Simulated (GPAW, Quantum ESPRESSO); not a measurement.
**S K-edge XANES of TiS2 (P-3m1)**

Aim: the S K edge of TiS2 (P-3m1) by two routes, a Lanczos recursion (XSpectra) and a sum over empty bands (GPAW), to see which features are robust.

Main program and level: Quantum ESPRESSO 7.5; core-hole supercells, plane-wave PAW LDA (first program; GPAW 26.7.0 follows as the second).

The database entry behind the starting cell is an old determination (1949), so it need not match the best structure at ambient conditions.

## (1) Set-up

Symmetry: P-3m1, No. 164, trigonal system. Conventional cell: a = 3.412 Å, b = 3.412 Å, c = 5.695 Å, α = 90.00°, β = 90.00°, γ = 120.00°. Ti has 6 S at 2.43 Å nearest. Nearest to S lie 3 Ti at 2.43 Å. Farther neighbours and most contacts between anions are not listed.

## (2) Ground state of the crystal (Quantum ESPRESSO)

A plain self-consistent run shows whether there is a gap, which decides the set-up of the core-hole run.

The PAW data sets are made with ld1.x, with reconstruction data.

File scf.in:

```
&control
   calculation='scf', prefix='x', pseudo_dir='../pp', outdir='tmp', tprnfor=.true.
/
&system
   ibrav=0, nat=3, ntyp=3, nbnd=16
   ecutwfc=52, ecutrho=560
   occupations='smearing', smearing='mv', degauss=0.015
/
&electrons
   conv_thr=3.0e-08, electron_maxstep=120
   mixing_beta=0.5
/
ATOMIC_SPECIES
Ti 1.0 Ti.lda-spn-kjpaw.UPF
S3 1.0 S.lda-nl-kjpaw.UPF
S 1.0 S.lda-nl-kjpaw.UPF
CELL_PARAMETERS angstrom
  3.41200000 0.00000000 0.00000000
  -1.70600000 2.95487868 0.00000000
  0.00000000 0.00000000 5.69500000
ATOMIC_POSITIONS crystal
Ti   0.00000000 0.00000000 0.00000000
S3   0.66666667 0.33333333 0.75000000
S    0.33333333 0.66666667 0.25000000
K_POINTS automatic
9 9 5 0 0 0
```

Run with:

```console
$ OMP_NUM_THREADS=1 mpirun --oversubscribe --bind-to none -np 4 pw.x -nk 4 -in scf.in > scf.out
```

Output:

```text
     [... banner and references ...]
using ibrav=0 with symmetry is DISCOURAGED, use correct ibrav instead

     G-vector sticks info
     --------------------

     Using Slab Decomposition

     bravais-lattice index     =            0
     lattice parameter (alat)  =       6.4477  a.u.
     unit-cell volume          =     387.4708 (a.u.)^3
     number of atoms/cell      =            3
     number of atomic types    =            3
     number of electrons       =        24.00
     number of Kohn-Sham states=           16
     kinetic-energy cutoff     =      52.0000  Ry
     charge density cutoff     =     560.0000  Ry
     scf convergence threshold =      3.0E-08
     mixing beta               =       0.5000
     number of iterations used =            8  plain     mixing
     Exchange-correlation= SLA  PZ   NOGX NOGC
                           (   1   1   0   0   0   0   0)

     celldm(1)=   6.447746  celldm(2)=   0.000000  celldm(3)=   0.000000
     celldm(4)=   0.000000  celldm(5)=   0.000000  celldm(6)=   0.000000

     crystal axes: (cart. coord. in units of alat)
               a(1) = (   1.000000   0.000000   0.000000 )
               a(2) = (  -0.500000   0.866025   0.000000 )
               a(3) = (   0.000000   0.000000   1.669109 )

     reciprocal axes: (cart. coord. in units 2 pi/alat)
               b(1) = (  1.000000  0.577350 -0.000000 )
               b(2) = (  0.000000  1.154701  0.000000 )
               b(3) = (  0.000000 -0.000000  0.599122 )

     PseudoPot. #1 for Ti:     Pseudo is Projector augmented-wave + core cor, Zval = 12.0

     ../pp/S.lda-nl-kjpaw.UPF
     Pseudo is Projector augmented-wave + core cor, Zval =  6.0
     Shape of augmentation charge: PSQ
     Using radial grid of 1151 points,  4 beta functions with:
                l(1) =   0
                l(2) =   0
                l(3) =   1
                l(4) =   1
     Q(r) pseudized with 0 coefficients

     ../pp/S.lda-nl-kjpaw.UPF
     Pseudo is Projector augmented-wave + core cor, Zval =  6.0
     Shape of augmentation charge: PSQ
     Using radial grid of 1151 points,  4 beta functions with:
                l(1) =   0
                l(2) =   0
                l(3) =   1
                l(4) =   1
     Q(r) pseudized with 0 coefficients

     atomic species   valence    mass     pseudopotential
     Ti               12.00     1.00000     Ti( 1.00)
     S3                6.00     1.00000     S ( 1.00)
     S                 6.00     1.00000     S ( 1.00)

      6 Sym. Ops. (no inversion) found

   Cartesian axes

     site n.     atom                  positions (alat units)
         1        Ti     tau(   1) = (   0.0000000   0.0000000   0.0000000  )
         2        S3     tau(   2) = (   0.5000000   0.2886751   1.2518318  )
         3        S      tau(   3) = (  -0.0000000   0.5773503   0.4172773  )

     number of k points=    50  Marzari-Vanderbilt smearing, width (Ry)=  0.0150
                       cart. coord. in units 2pi/alat
        k(    1) = (   0.0000000   0.0000000   0.0000000), wk =   0.0049383
        k(    2) = (   0.0000000   0.0000000   0.1198244), wk =   0.0098765
        k(    3) = (   0.0000000   0.0000000   0.2396488), wk =   0.0098765
        k(    4) = (   0.0000000   0.1283001   0.0000000), wk =   0.0296296
        k(    5) = (   0.0000000   0.1283001   0.1198244), wk =   0.0296296
[...]
k(   48) = (  -0.1111111  -0.4490502   0.2396488), wk =   0.0592593
        k(   49) = (  -0.2222222  -0.5132002   0.1198244), wk =   0.0592593
        k(   50) = (  -0.2222222  -0.5132002   0.2396488), wk =   0.0592593

     Dense  grid:    86823 G-vectors     FFT dimensions: (  50,  50,  81)

     Smooth grid:    19699 G-vectors     FFT dimensions: (  30,  30,  50)

     Initial potential from superposition of free atoms

     starting charge      23.9987, renormalised to      24.0000
[...]
iteration #  7     ecut=    52.00 Ry     beta= 0.50
     Davidson diagonalization with overlap
     ethr =  2.15E-07,  avg # of iterations =  2.3

     total energy              =    -307.91059834 Ry
     estimated scf accuracy    <       0.00000144 Ry

     iteration #  8     ecut=    52.00 Ry     beta= 0.50
     Davidson diagonalization with overlap
     ethr =  6.02E-09,  avg # of iterations =  4.6

     total energy              =    -307.91059920 Ry
     estimated scf accuracy    <       0.00000025 Ry

     iteration #  9     ecut=    52.00 Ry     beta= 0.50
     Davidson diagonalization with overlap
     ethr =  1.04E-09,  avg # of iterations =  2.1

     total energy              =    -307.91059919 Ry
     estimated scf accuracy    <       0.00000015 Ry

     iteration # 10     ecut=    52.00 Ry     beta= 0.50
     Davidson diagonalization with overlap
     ethr =  6.11E-10,  avg # of iterations =  1.5

     End of self-consistent calculation

          k = 0.0000 0.0000 0.0000 (  2467 PWs)   bands (ev):

   -49.4437 -25.9888 -25.9461 -25.9461  -6.1371  -4.4227   2.1827   4.8154
     4.8154   7.5733   7.6757   7.6757   8.0170   8.0170   8.4083  11.0281

          k = 0.0000 0.0000 0.1198 (  2479 PWs)   bands (ev):

   -49.4437 -25.9889 -25.9461 -25.9461  -6.0378  -4.6036   2.5649   4.8308
     4.8308   6.7025   7.6107   7.6107   8.0111   8.0111   8.7751  11.1346

          k = 0.0000 0.0000 0.2396 (  2472 PWs)   bands (ev):

   -49.4437 -25.9888 -25.9462 -25.9462  -5.8078  -4.9565   3.4667   4.8566
[...]
k = 0.0000 0.1283 0.0000 (  2463 PWs)   bands (ev):

[...]
k = 0.0000 0.1283 0.1198 (  2477 PWs)   bands (ev):

[...]
k = 0.3333 0.5774 0.0000 (  2430 PWs)   bands (ev):

[...]
k = 0.3333 0.5774 0.1198 (  2436 PWs)   bands (ev):

[...]
k = 0.3333 0.5774 0.2396 (  2427 PWs)   bands (ev):

[...]
k = 0.0000-0.1283 0.1198 (  2477 PWs)   bands (ev):

[...]
k = 0.0000-0.1283 0.2396 (  2458 PWs)   bands (ev):

[...]
k = 0.0000-0.2566 0.1198 (  2463 PWs)   bands (ev):

[...]
k = 0.0000-0.2566 0.2396 (  2457 PWs)   bands (ev):

[...]
k = 0.0000-0.3849 0.1198 (  2459 PWs)   bands (ev):

[...]
k = 0.0000-0.3849 0.2396 (  2451 PWs)   bands (ev):

[...]
k = 0.0000-0.5132 0.1198 (  2448 PWs)   bands (ev):

[...]
k = 0.0000-0.5132 0.2396 (  2445 PWs)   bands (ev):

[...]
k =-0.1111-0.3208 0.1198 (  2461 PWs)   bands (ev):

[...]
k =-0.1111-0.3208 0.2396 (  2453 PWs)   bands (ev):

[...]
k =-0.1111-0.4491 0.1198 (  2456 PWs)   bands (ev):

[...]
k =-0.1111-0.4491 0.2396 (  2456 PWs)   bands (ev):

[...]
k =-0.2222-0.5132 0.1198 (  2441 PWs)   bands (ev):

[...]
4.2174   4.7619   5.1018   5.4004   8.5982   9.0359   9.2763  10.5513

          k =-0.2222-0.5132 0.2396 (  2447 PWs)   bands (ev):

   -49.4301 -26.0589 -26.0089 -25.9602  -4.3377  -4.2481   2.8207   3.1891
     4.3532   4.6478   5.3445   5.5874   8.4632   8.9561   9.2149  10.7180

     the Fermi energy is     7.5642 ev

!    total energy              =    -307.91059921 Ry
     total all-electron energy =     -3296.294362 Ry
     estimated scf accuracy    <          8.1E-10 Ry
     smearing contrib. (-TS)   =      -0.00038105 Ry
     internal energy E=F+TS    =    -307.91021817 Ry

     The total energy is F=E-TS. E is the sum of the following terms:
     one-electron contribution =     -75.04611844 Ry
     hartree contribution      =      46.84037954 Ry
     xc contribution           =     -28.43201713 Ry
     ewald contribution        =    -102.09707464 Ry
     one-center paw contrib.   =    -149.17538748 Ry

     convergence has been achieved in  10 iterations

     Forces acting on atoms (cartesian axes, Ry/au):

     atom    1 type  1   force =     0.00000000    0.00000000   -0.00000521
     atom    2 type  2   force =     0.00000000   -0.00000000    0.01482005
     atom    3 type  3   force =     0.00000000    0.00000000   -0.01481484

     Total force =     0.020955     Total SCF correction =     0.000048

     XML data file, charge density, pseudopotentials, collected wavefunctions

=------------------------------------------------------------------------------=
   JOB DONE.
=------------------------------------------------------------------------------=
```

Wall time 9.3 s (4 MPI ranks of Arm Neoverse V2, shared host); peak memory 0.17 GiB; 37 s of CPU time.

Absorbing atoms carry a label of their own (element plus a letter or digit), as the spectrum program needs them as separate species.

The mesh shows no gap, so the system is treated as a metal and the core electron is put at the Fermi level (neutral cell).

## (3) Spectrum without a core hole, S atom 2 (Quantum ESPRESSO)

This cheap baseline ignores the attraction of the hole: it shows the absorber's empty states as they are in the ground state.

The absorber has 3 Ti at 2.43 Å (pyramidal, site symmetry 3m).

File xspectra.in:

```
&input_xspectra
   calculation='xanes_dipole', edge='K'
   prefix='x', outdir='tmp', xiabs=2, xe0=7.5642
   xonly_plot=.false., x_save_file='xanes.sav'
   xniter=3000, xcheck_conv=20, xerror=0.005
   xcoordcrys=.false., xepsilon(1)=1, xepsilon(2)=0, xepsilon(3)=0
/
&plot
   xnepoint=413, xemin=-10, xemax=45, terminator=.true., cut_occ_states=.true.
   xgamma=0.4
/
&pseudos
   filecore='../S.wfc'
/
&cut_occ
   cut_desmooth=0.1, cut_stepl=0.05, cut_stepu=0.05, cut_ierror=1e-5
/
10 10 5 0 0 0
```

Run with:

```console
$ OMP_NUM_THREADS=1 mpirun --oversubscribe --bind-to none -np 4 xspectra.x -nk 4 -in xspectra.in > xspectra.out
```

Output:

```text
     [... banner and references ...]
Reading input_file

     calculation: xanes_dipole

     xepsilon  [cartesian coordinates]:   1.000000   0.000000   0.000000

     xonly_plot: FALSE
        => complete calculation: Lanczos + spectrum plot

     filecore (core-wavefunction file): ../S.wfc

     main plot parameters:
        cut_occ_states: TRUE
        gamma_mode:  constant
        -> using xgamma [eV]:  0.40
        xemin [eV]: -10.00
        xemax [eV]:  45.00
        xnepoint:  413
        xe0 [eV]:   7.564200 (energy zero read in input file)

[...]
Results of STEP 1 successfully written in x_save_file
     x_save_file name:
     ->  xanes.sav
     x_save_file version:  2

     ... End STEP 1 ...

     ... Begin STEP 2 ...

     The spectrum is calculated using the following parameters:
        xe0 [eV]:    7.5642
        the occupied states are elimintate from the spectrum
        xemin [eV]: -10.00
        xemax [eV]:  45.00
        xnepoint:  413
        constant broadening parameter [eV]:    0.400
        Core level energy [eV]:  -2472.
         (from electron binding energy of neutral atoms in X-ray data booklet)

     Cross-section successfully written in xanes.dat

     ... End STEP 2 ...

                                END JOB XSpectra
```

Wall time 1.9 min (4 MPI ranks); peak memory 0.14 GiB.

The S K spectrum, S atom 2, no core hole (energy from the energy zero of the input (xe0, at the border of filled and empty states); intensity scaled to a mean of 1 over the first 20 eV; the points at xe0, where the cut of filled states can leave a spike, are interpolated; polarised curves are means over the symmetry-equivalent atoms):

```csv
E (eV),isotropic,ε ⊥ c,ε ∥ c
-2.0,0.07,0.07,0.07
-1.5,0.09,0.09,0.09
-1.0,0.13,0.12,0.13
-0.5,0.21,0.20,0.24
0.0,0.50,0.45,0.61
0.5,0.84,0.75,1.00
1.0,1.11,1.16,1.00
1.5,1.40,1.50,1.20
2.0,1.08,1.10,1.03
2.5,0.90,0.99,0.72
3.0,1.65,1.90,1.14
3.5,2.02,2.20,1.66
4.0,1.30,1.15,1.60
4.5,0.56,0.49,0.71
5.0,0.31,0.28,0.35
5.5,0.25,0.23,0.28
6.0,0.28,0.25,0.33
6.5,0.39,0.36,0.45
7.0,0.57,0.52,0.66
7.5,0.72,0.68,0.80
8.0,0.91,0.87,0.98
8.5,1.05,1.05,1.06
9.0,1.25,1.28,1.21
9.5,1.38,1.36,1.42
10.0,1.35,1.33,1.39
10.5,1.42,1.43,1.41
11.0,1.45,1.54,1.28
11.5,1.60,1.59,1.64
12.0,1.52,1.53,1.49
12.5,1.23,1.23,1.23
13.0,1.15,1.19,1.07
13.5,0.94,0.97,0.90
14.0,0.91,0.97,0.79
14.5,0.88,0.93,0.77
15.0,0.80,0.85,0.70
15.5,0.76,0.77,0.73
16.0,0.77,0.74,0.83
16.5,0.85,0.86,0.83
17.0,0.87,0.88,0.85
17.5,1.00,1.01,0.98
18.0,1.04,1.03,1.07
18.5,0.92,0.88,1.01
19.0,0.90,0.82,1.07
19.5,0.98,0.93,1.09
20.0,1.05,1.03,1.10
20.5,1.15,1.12,1.19
21.0,1.25,1.23,1.28
21.5,1.30,1.33,1.26
22.0,1.20,1.26,1.08
22.5,1.17,1.26,0.99
23.0,1.25,1.30,1.15
23.5,1.09,1.12,1.04
24.0,0.83,0.84,0.83
24.5,0.77,0.75,0.80
25.0,0.83,0.78,0.94
25.5,0.82,0.79,0.88
26.0,0.71,0.71,0.73
26.5,0.73,0.76,0.67
27.0,0.75,0.78,0.68
27.5,0.80,0.83,0.75
28.0,0.85,0.87,0.81
28.5,0.88,0.93,0.79
29.0,0.76,0.80,0.67
29.5,0.70,0.72,0.65
30.0,0.69,0.72,0.63
30.5,0.71,0.70,0.73
31.0,0.72,0.72,0.71
31.5,0.75,0.72,0.81
32.0,0.81,0.76,0.92
```

Main maxima below 24 eV (height): 1.5 eV (1.40), 3.3 eV (2.07), 9.6 eV (1.39), 11.6 eV (1.64), 21.5 eV (1.30) and 23.0 eV (1.25). A K edge sees empty p states; the first features are S p mixed into the empty d states of the Ti neighbours, and the broad ones above probably into the cations' higher empty bands.

## (4) Another broadening

The final state's lifetime shortens with energy, so measured features broaden above the edge; the saved Lanczos coefficients are redrawn with a width that grows.

File xspectra_plot.in:

```
&input_xspectra
   calculation='xanes_dipole', edge='K'
   prefix='x', outdir='tmp', xiabs=2, xe0=7.5642
   xonly_plot=.true., x_save_file='xanes.sav'
   xniter=3000, xcheck_conv=20, xerror=0.005
   xcoordcrys=.false., xepsilon(1)=1, xepsilon(2)=0, xepsilon(3)=0
/
&plot
   xnepoint=413, xemin=-10, xemax=45, terminator=.true., cut_occ_states=.true.
   gamma_mode='variable', gamma_energy(1)=4, gamma_energy(2)=25, gamma_value(1)=0.3, gamma_value(2)=2.5
/
&pseudos
   filecore='../S.wfc'
/
&cut_occ
   cut_desmooth=0.1, cut_stepl=0.05, cut_stepu=0.05, cut_ierror=1e-5
/
10 10 5 0 0 0
```

Run with:

```console
$ OMP_NUM_THREADS=1 xspectra.x -in xspectra_plot.in > xspectra_plot.out
```

Output:

```text
     [... banner and references ...]
Reading input_file
     -------------------------------------------------------------------------

     calculation: xanes_dipole

     xonly_plot: TRUE
        => only the spectrum plot

     main plot parameters:
        cut_occ_states: TRUE
        gamma_mode:  variable
        -> first, constant up to point ( 4.00, 0.30) [eV]
        -> then, linear up to point (25.00, 2.50) [eV]
        -> finally, constant up to xemax
        xemin [eV]: -10.00
        xemax [eV]:  45.00
        xnepoint:  413
[...]
xemin [eV]: -10.00
        xemax [eV]:  45.00
        xnepoint:  413
        energy-dependent broadening parameter:
         -> first, constant up to point ( 4.00, 0.30) [eV]
         -> then, linear up to point (25.00, 2.50) [eV]
         -> finally, constant up to xemax
        Core level energy [eV]:  -2472.
         (from electron binding energy of neutral atoms in X-ray data booklet)

     Cross-section successfully written in xanes.dat

     -------------------------------------------------------------------------
                                END JOB XSpectra
     -------------------------------------------------------------------------
[key lines of the parts left out:]
Fermi level [eV]:   7.9261
```

It took 11 s on 1 MPI rank; peak memory 0.06 GiB.

With a Lorentzian half width 0.3 eV up to 4 eV, rising linearly to 2.5 eV at 25 eV, the maxima are 1.5 eV (1.55), 3.3 eV (2.35), 11.2 eV (1.34) and 21.2 eV (1.04).

## (5) Supercell without a hole, the energy reference (Quantum ESPRESSO)

The photon energy needs a difference of total energies, so the cell and mesh of the coming hole run are first run without a hole.

File scf.in:

```
&control
   calculation='scf', prefix='x', pseudo_dir='../pp', outdir='tmp', tprnfor=.true.
/
&system
   ibrav=0, nat=9, ntyp=2, nbnd=44
   ecutwfc=52, ecutrho=560
   occupations='smearing', smearing='mv', degauss=0.015
/
&electrons
   conv_thr=9.0e-08, electron_maxstep=120
   mixing_beta=0.5
/
ATOMIC_SPECIES
Ti 1.0 Ti.lda-spn-kjpaw.UPF
S 1.0 S.lda-nl-kjpaw.UPF
CELL_PARAMETERS angstrom
  0.00000000 -5.90975736 0.00000000
  5.11800000 -2.95487868 0.00000000
  -1.70600000 2.95487868 5.69500000
ATOMIC_POSITIONS crystal
Ti   0.00000000 0.00000000 0.00000000
Ti   0.33333333 0.33333333 0.00000000
Ti   0.66666667 0.66666667 0.00000000
S    0.91666667 0.58333333 0.75000000
S    0.25000000 0.91666667 0.75000000
S    0.58333333 0.25000000 0.75000000
S    0.75000000 0.08333333 0.25000000
S    0.08333333 0.41666667 0.25000000
S    0.41666667 0.75000000 0.25000000
K_POINTS automatic
5 5 5 0 0 0
```

Run with:

```console
$ OMP_NUM_THREADS=1 mpirun --oversubscribe --bind-to none -np 4 pw.x -nk 4 -in scf.in > scf.out
```

Output:

```text
     [... banner and references ...]
[banner, memory and clock lines left out]
Found identity + (  0.3333  0.3333  0.0000) symmetry
     This is a supercell, fractional translations are disabled
     using ibrav=0 with symmetry is DISCOURAGED, use correct ibrav instead

     G-vector sticks info

     bravais-lattice index     =            0
     lattice parameter (alat)  =      11.1678  a.u.
     unit-cell volume          =    1162.4125 (a.u.)^3
[...]
atom    1 type  1   force =     0.00000000    0.00000000    0.00000000
     atom    2 type  1   force =     0.00000000    0.00000000    0.00000018
     atom    3 type  1   force =     0.00000000    0.00000000   -0.00000018
[...]
atom    8 type  2   force =    -0.00001616    0.00001008   -0.01468970
     atom    9 type  2   force =     0.00001681    0.00000895   -0.01468970

     Total force =     0.035982     Total SCF correction =     0.000308

     XML data file, charge density, pseudopotentials, collected wavefunctions
[key lines of the parts left out:]
!    total energy              =    -923.73201497 Ry
the Fermi energy is     7.5674 ev
convergence has been achieved in  11 iterations
```

The job ended after 54 s (4 MPI ranks; peak memory 0.41 GiB; 3.6 min of CPU time).

Reference energy: -134545.112 eV with the cores included.

[end of part 1 of 5]

[Banner, clock and machine lines of the logs are left out without a mark of their own.]

[Logs are printed without paths, hosts, clocks, repeated set-up lines and the standing remarks that a program may print on its own settings, such as how far it seeks lower states.]

[Hosts, paths, dates, database ids (printed as entryN), source tags and the programs' standing remarks are cut or masked in the printed files.]

[Lists of maxima count a maximum above −3 eV only where it reaches 4 % of the highest in the window and stands out from its surroundings by 2 % of it (1.5 % where it reaches 55 %); shoulders and weaker maxima are passed over, and of the rest the first, up to two pre-edge ones and the few strongest are named.]
